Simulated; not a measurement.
# Magnetic state of Fe in P-1, not its usual structure from several starts

Wanted: the moments of Fe in P-1, not its usual structure and the energy of each order that was tried.

Method: PBEsol; plane-wave spin-polarised DFT, collinear, PAW, self-consistent single point; PAW set soft_1.

This is a report of a sequence of runs, with most program output left out.

This is not the structure that Fe takes at ambient pressure and room temperature (bcc); it is a model or a phase of other conditions.

## Step 1: Set-up

Symmetry: P-1, No. 2, triclinic system. The conventional cell has a = 2.415 Å, b = 2.647 Å, c = 4.273 Å, α = 89.96°, β = 89.90°, γ = 63.01°. Nearest to Fe lie 12 Fe at 2.42 to 2.69 Å.

Coordinates:

```cif
data_structure
_symmetry_space_group_name_H-M 'P-1'
_symmetry_Int_Tables_number 2
_cell_length_a 2.4154
_cell_length_b 2.6470
_cell_length_c 4.2731
_cell_angle_alpha 89.958
_cell_angle_beta 89.903
_cell_angle_gamma 63.011
_cell_volume 24.34
loop_
_atom_site_label
_atom_site_type_symbol
_atom_site_symmetry_multiplicity
_atom_site_Wyckoff_symbol
_atom_site_fract_x
_atom_site_fract_y
_atom_site_fract_z
_atom_site_occupancy
Fe1 Fe 2 i 0.86300 0.77052 0.75000 1
```

## Step 2: Order 1, typed as ferro ++

A self-consistent run from these starting moments shows which magnetic state they lead to.

All moments start parallel, the simplest order.

input.yaml

```yaml
crystal:
  lattice:
    - [2.4153734936, 0.0, 0.0]
    - [1.2012560615, 2.3586740141, 0.0]
    - [0.0072576999, -0.0001609533, 4.2730867543]
  atoms:
    - { symbol: Fe, position: [0.86300463, 0.77051534, 0.7500009], spin: 2.8 }
    - { symbol: Fe, position: [0.13699537, 0.22948466, 0.24999909], spin: 2.8 }
magnetization:
  spin_polarized: true
kpoints:
  mp_grid: { grid: [18, 16, 10] }
hamiltonian:
  xc: pbesol
  pseudopotentials: { kind: paw, paw: { folder: soft_1 }, xc_functional: pbe }
scf:
  occupations: { method: fermi_dirac, width: 0.1 }
  lower_state_search: "off"
checkpoint:
  write: ground.run
  compress: false
  write_wavefunctions: false
  write_every: 100000
```

Started as:

```bash
> dft run input.yaml --threads 4 --pin off --max-ram 8192MiB --backend cpu --events-out ev --progress --plain --runs-dir out
```

Run time: 22 s. Hardware: 4 threads of Arm Neoverse V2, shared host; peak memory 1.2 GiB.

Site moment by atom:

```tsv
atom	site moment (μB)
Fe1	2.51
Fe2	2.51
```

The run ends ferromagnetic, with moments up to 2.51 μB.

## Step 3: Order 2, typed as antiferro q=(1/2,1/2,1/2) +−+−

Wavevectors q are in fractions of the reciprocal vectors of the first cell as typed.

Opposed moments come next.

The cell is doubled to 4 atoms to hold this order.

input.yaml, the sections that differ from step 2:

```yaml
crystal:
  lattice:
    - [4.8307469872, 0.0, 0.0]
    - [3.6166295551, 2.3586740141, 0.0]
    - [2.4226311935, -0.0001609533, 4.2730867543]
  atoms:
    - { symbol: Fe, position: [0.671244195, 0.77051534, 0.7500009], spin: 2.8 }
    - { symbol: Fe, position: [0.171244195, 0.77051534, 0.7500009], spin: -2.8 }
    - { symbol: Fe, position: [0.82875581, 0.22948466, 0.24999909], spin: 2.8 }
    - { symbol: Fe, position: [0.32875581, 0.22948466, 0.24999909], spin: -2.8 }
kpoints:
  mp_grid: { grid: [15, 16, 9] }
# magnetization, hamiltonian, scf, checkpoint: as in step 2
```

Wall time 52 s (4 threads); peak memory 2.5 GiB.

Site moment by atom:

```tsv
atom	site moment (μB)
Fe1	1.96
Fe2	-1.96
Fe3	1.96
Fe4	-1.96
```

The run ends antiferromagnetic, with moments up to 1.96 μB, 111 meV an atom above the first run in free energy.

## Step 4: Run 3 (antiferro +−)

input.yaml, the sections that differ from step 3:

```yaml
crystal:
  lattice:
    - [2.4153734936, 0.0, 0.0]
    - [1.2012560615, 2.3586740141, 0.0]
    - [0.0072576999, -0.0001609533, 4.2730867543]
  atoms:
    - { symbol: Fe, position: [0.86300463, 0.77051534, 0.7500009], spin: 2.8 }
    - { symbol: Fe, position: [0.13699537, 0.22948466, 0.24999909], spin: -2.8 }
kpoints:
  mp_grid: { grid: [18, 16, 10] }
# magnetization, hamiltonian, scf, checkpoint: as in step 3
```

The job ended after 55 s (4 threads; peak memory 1.6 GiB).

Site moment by atom:

```tsv
atom	site moment (μB)
Fe1	2.04
Fe2	-2.04
```

The run ends antiferromagnetic, with moments up to 2.04 μB, 71.4 meV an atom above the first run in free energy.

## Step 5: Start 4: antiferro q=(0,1/2,1/2) +−−+

The cell is doubled to 4 atoms to hold this order.

input.yaml, the sections that differ from step 4:

```yaml
crystal:
  lattice:
    - [2.4153734936, 0.0, 0.0]
    - [2.402512123, 4.7173480282, 0.0]
    - [1.2085137614, 2.3585130608, 4.2730867543]
  atoms:
    - { symbol: Fe, position: [0.86300463, 0.01025722, 0.7500009], spin: 2.8 }
    - { symbol: Fe, position: [0.86300463, 0.51025722, 0.7500009], spin: -2.8 }
    - { symbol: Fe, position: [0.13699537, 0.989742785, 0.24999909], spin: -2.8 }
    - { symbol: Fe, position: [0.13699537, 0.489742785, 0.24999909], spin: 2.8 }
kpoints:
  mp_grid: { grid: [18, 9, 9] }
# magnetization, hamiltonian, scf, checkpoint: as in step 4
```

Run time: 28 s. Hardware: 4 threads; peak memory 1.8 GiB; 1.9 min of CPU time.

The run ends antiferromagnetic, with moments up to 2.04 μB, 52.1 meV an atom above the first run in free energy.

## Step 6: Order 5, typed as antiferro q=(0,0,1/2) +−+−

This order needs a doubled cell of 4 atoms.

This run holds the same structure in another cell (b 5.294 → 2.647 Å, c 5.028 → 8.546 Å, α 58.2 → 90.0°, β 76.1 → 89.9°).

input.yaml, the sections that differ from step 5:

```yaml
crystal:
  lattice:
    - [2.4153734936, 0.0, 0.0]
    - [1.2012560615, 2.3586740141, 0.0]
    - [0.0145153998, -0.0003219066, 8.5461735086]
  atoms:
    - { symbol: Fe, position: [0.86300463, 0.77051534, 0.37500045], spin: 2.8 }
    - { symbol: Fe, position: [0.86300463, 0.77051534, 0.87500045], spin: -2.8 }
    - { symbol: Fe, position: [0.13699537, 0.22948466, 0.124999545], spin: 2.8 }
    - { symbol: Fe, position: [0.13699537, 0.22948466, 0.624999545], spin: -2.8 }
kpoints:
  mp_grid: { grid: [18, 16, 5] }
# magnetization, hamiltonian, scf, checkpoint: as in step 5
```

Run time: 26 s. Hardware: 4 threads; peak memory 1.8 GiB.

The run ends antiferromagnetic, with moments up to 2.20 μB, 22.7 meV an atom above the first run in free energy.

## Step 7: Energies of the orders

Lowest of the starts tried; no proof of the ground state. Ranking, by row:

```tsv
typed order	final state	order kept	energy over the lowest (meV an atom)	energy (meV a magnetic atom)	largest moment (μB)	net moment (μB a cell)	atoms
ferro ++	ferromagnetic	yes	0	0	2.515	5.014	2
antiferro q=(0,0,1/2) +-+-	antiferromagnetic	yes	22.75	22.75	2.203	0	4
antiferro q=(0,1/2,1/2) +--+	antiferromagnetic	yes	52.08	52.08	2.035	0	4
antiferro +-	antiferromagnetic	yes	71.4	71.4	2.039	0	2
antiferro q=(1/2,1/2,1/2) +-+-	antiferromagnetic	yes	110.8	110.8	1.959	0	4
```

## Step 8: Outcome

| Item | Value |
| --- | --- |
| lowest state found | ferromagnetic (typed ferro ++) |
| largest site moment in that state | 2.51 μB |
| net moment a cell in that state | 5.01 μB |
| next state | antiferromagnetic, 22.7 meV a magnetic atom higher |

**Reading.** Of the runs that finished, the ferromagnetic state from the start «ferro ++» lies lowest, with moments up to 2.51 μB, 23 meV a magnetic atom below the next, an antiferromagnetic state. These are free energies at a smearing of 0.1 eV; extrapolated to zero width the step to the next state is 28.4 meV a magnetic atom.

To bear in mind: The k meshes of the cells are not all equivalent, which blurs small differences. Only free energies at a smearing of 0.1 eV are compared; with states at the Fermi level the differences shift at zero width. Only 5 distinct collinear end states were compared; further patterns, canted and longer-period orders are not in the ranking. The cell is a computed entry of a database, at its computed volume; whether it is the phase that this substance takes at low temperature was not checked, so the results belong to this structure alone. The program's own search for lower states was off in the run that this rests on.

[Logs and program files are shortened in this print: banners, set-up blocks, solver, clock and traceback lines can be left out without a mark of their own.]

[Logs are printed without paths, hosts, clocks, repeated set-up lines and the standing remarks that a program may print on its own settings, such as how far it seeks lower states.]

[Hosts, paths, dates, database ids (printed as entryN), source tags and the programs' standing remarks are cut or masked in the printed files.]

[Where a cell is said to come from a database of computed structures, the database is the Materials Project.]
